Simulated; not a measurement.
Entries from a set of simulations; values are calculated unless marked as measured.

```
Mg (hcp) as a reference phase
1.0
     3.17098    0.00000    0.00000
    -1.58549    2.74615    0.00000
     0.00000    0.00000    5.16637
Mg
2
Direct
  0.33333 0.66667 0.25000
  0.66667 0.33333 0.75000
# method: plane-wave PAW DFT, PBEsol; relaxation of a reference phase for chemical potentials; PAW set soft_1
# program: unnamed code
# settings: cutoff 420 eV, 14×14×8 k-mesh, smearing width 0.05 eV, PAW set soft 1
# cost: 1 run, 5.9 s in all on 2 threads of Arm Neoverse V2, shared host (the runs of this entry)
# volume per atom, start and end: 23.24 and 22.49 Å³
# cell vectors at the end, lengths: 3.171, 3.171, 5.166 Å
```

[Logs are printed without paths, hosts, clocks, repeated set-up lines and the standing remarks that a program may print on its own settings, such as how far it seeks lower states.]

[Hosts, paths, dates, database ids (printed as entryN), source tags and the programs' standing remarks are cut or masked in the printed files.]
